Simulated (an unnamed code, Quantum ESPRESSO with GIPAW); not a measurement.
# Assigning the 19F lines of BaYF5

The values are calculated: DFT, PBE, plane-wave PAW (pslibrary 1.0.0 recipes), scalar-relativistic, GIPAW shieldings (Quantum ESPRESSO with GIPAW, a patched development version). Shifts follow from reference lines fitted to measured solids with this functional and these files. 19F: δ = (115.5 − σ) / 1.179, zero at CFCl3, fitted to 7 measured values, from BaF2, CdF2, KF, LiF, MgF2, NaF and ZnF2, with a scatter of 6.5 ppm r.m.s. (CaF2 fall off this line, as semilocal functionals put their cations' empty d or f shells too low, and are left out), on σ without the shape term. Kinds of site that fitted badly were split off after the misses were seen, so the scatter is that of the points kept. Spans are on the shift scale.

```cif
data_structure
_symmetry_space_group_name_H-M 'P 1'
_symmetry_Int_Tables_number 1
_cell_length_a 3.9067
_cell_length_b 3.9067
_cell_length_c 6.7640
_cell_angle_alpha 90.000
_cell_angle_beta 90.000
_cell_angle_gamma 90.000
_cell_volume 103.24
loop_
_atom_site_label
_atom_site_type_symbol
_atom_site_fract_x
_atom_site_fract_y
_atom_site_fract_z
_atom_site_occupancy
Ba1 Ba 0.50000 0.50000 0.50000 1
Y2 Y 0.00000 0.00000 0.00000 1
F3 F 0.00000 0.00000 0.50000 1
F4 F 0.00000 0.50000 0.18477 1
F5 F 0.00000 0.50000 0.81523 1
F6 F 0.50000 0.00000 0.18477 1
F7 F 0.50000 0.00000 0.81523 1
```

The cell is a computed entry of the Materials Project; it need not be the form that is stable at ambient conditions. The coordinates shown are those after relaxation (atoms relaxed).

The F sites:

```csv
site,atom no.,atoms in cell,site symmetry,surroundings,bonds (Å)
F(1),3,1,4/mmm,bound to Ba4,2.762
F(2),4,4,2mm,bound to Y2Ba2,2.32 to 2.89
```

The lines, in order of position:

```csv
line,δ_iso (ppm),relative area,span (ppm),skew
A,-30.7,1,143.8,-1.00
B,-37.9,4,63.0,0.04
```

Simulated spectrum: 19F MAS at 60 kHz, 7.05 T (282.5 MHz), lines broadened by 2 ppm; rigid lattice, with dipolar and J couplings left out. Lines over 1.5 % of the strongest (ppm: area): -30.7: 0.24, -37.9: 1.00.

Q: Assign the lines to the sites.

The calculated assignment is A is F(1) (bound to Ba4); B is F(2) (bound to Y2Ba2). The areas settle A and B, whose multiplicities are unique. F(1) lies on an axis of order three or more, which demands an axial or isotropic tensor.

Measured cost of this study's runs, whether or not they are used above (PBE, BaYF5, 7 atoms, k-mesh 4×4×2, cutoff 55 Ry), all on 4 MPI ranks of Arm Neoverse V1, shared host:

| program | run | wall time |
| --- | --- | --- |
| Quantum ESPRESSO's pw.x | SCF | 17 s |
| Quantum ESPRESSO's gipaw.x | NMR shieldings | 65 s |

Each time is that of one step. Some steps read the files of earlier runs, which need not all be listed here.

[Banner, clock, file and message-heading lines were taken out of the pw.x and gipaw.x logs.]

[Logs are printed without paths, hosts, clocks, repeated set-up lines and the standing remarks that a program may print on its own settings, such as how far it seeks lower states.]

[Hosts, paths, dates, database ids (printed as entryN), source tags and the programs' standing remarks are cut or masked in the printed files.]

[This study's Quantum ESPRESSO runs used a patched development version (8.0dev).]
